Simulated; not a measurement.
## SnS2 (Berndtite-2T, P-3m1): optical mode 2 Eg against strain, fitted and tested on a withheld row

The database entry behind the starting cell differs from later determinations by our own check (c about 0.5 % short), so it need not match the best structure at ambient conditions.

System: SnS2 (Berndtite-2T, P-3m1), 2 S and 1 Sn in the cell. From the study “SnS2 (Berndtite-2T, P-3m1) under biaxial strain in the (0001) plane, that of a and b”.

Method: DFT PBE+D3(BJ), scalar-relativistic, plane waves, PAW; PAW set soft_1. Settings shared by all rows: cutoff 420 eV. With the field response the log warns that the k mesh is coarse for the force constants too, so the frequencies are to be taken as unconverged. These are harmonic frequencies at zero temperature: anharmonic shifts, linewidths and thermal expansion are left out. Spin-orbit coupling is left out, which can matter for the heavy elements here. Only the zone centre was solved, so an instability at another wavevector cannot show here.

Without the LO-TO term; optical modes are counted from below at rest and tracked from member to member by their patterns, and modes that stay within 0.3 cm⁻¹ of each other stand once; labels, where given, are those at rest; the edges not held and the atoms are relaxed in each cell.

Results; the value marked ? is withheld:

| strain (%) | optical mode 2 Eg (cm⁻¹) |
| --- | --- |
| -4 | 206.66 |
| -3 | 206.48 |
| -2 | 206.43 |
| -1 | 206.69 |
| 0 | 207.15 |
| 1 | 207.94 |
| 2 | ? |
| 3 | 210.51 |
| 4 | 212.37 |

In doubt: the program warns that the response may not be converged on this k-mesh (in some of the runs), which bears on the force constants and all frequencies.

Q: Fit the rows given and predict the optical mode 2 Eg at strain = 2 %.

**Law.** A mode that keeps its pattern shifts smoothly with strain, linearly at first; a cubic holds the slope and its change. In symbols, ω = c0 + c1 x + c2 x² + c3 x³, x in %, with optical mode 2 Eg in cm⁻¹.

**Fit.** Least squares on 8 rows gives c0 = 207.158, c1 = 0.62539, c2 = 0.14749 and c3 = 0.0054832.

| strain (%) | computed | fit | computed − fit |
| --- | --- | --- | --- |
| -4 | 206.66 | 206.665 | -0.005 |
| -3 | 206.48 | 206.461 | 0.019 |
| -2 | 206.43 | 206.453 | -0.023 |
| -1 | 206.69 | 206.675 | 0.015 |
| 0 | 207.15 | 207.158 | -0.008 |
| 1 | 207.94 | 207.936 | 0.004 |
| 3 | 210.51 | 210.510 | 0.000 |
| 4 | 212.37 | 212.370 | 0.000 |

At zero strain the mode shifts by 0.625 cm⁻¹, or 0.302 %, for each percent of strain.

**Prediction.** At strain = 2 % the law predicts 209.043 cm⁻¹. The computed value is 209.05 cm⁻¹, within one unit of its last digit of the prediction. The row lies between fitted rows, so this is an interpolation. The miss is of the size of the rounding of the printed values.

Measured cost of this study's runs, whether or not they are used above (PBE+D3(BJ), SnS2, 3 atoms, cutoff 420 eV), all on 4 threads of Arm Neoverse V2, shared host:

| run | k-mesh | runs | wall time |
| --- | --- | --- | --- |
| cell relaxation | 9×9×6 | 1 | 5.4 s |
| cell relaxation | 12×12×8 | 9 | 5 to 14 s each |
| DFPT phonons | 12×12×8 | 9 | 99 s to 2.5 min each |

[Hosts, paths, dates, database ids (printed as entryN), source tags and the programs' standing remarks are cut or masked in the printed files.]
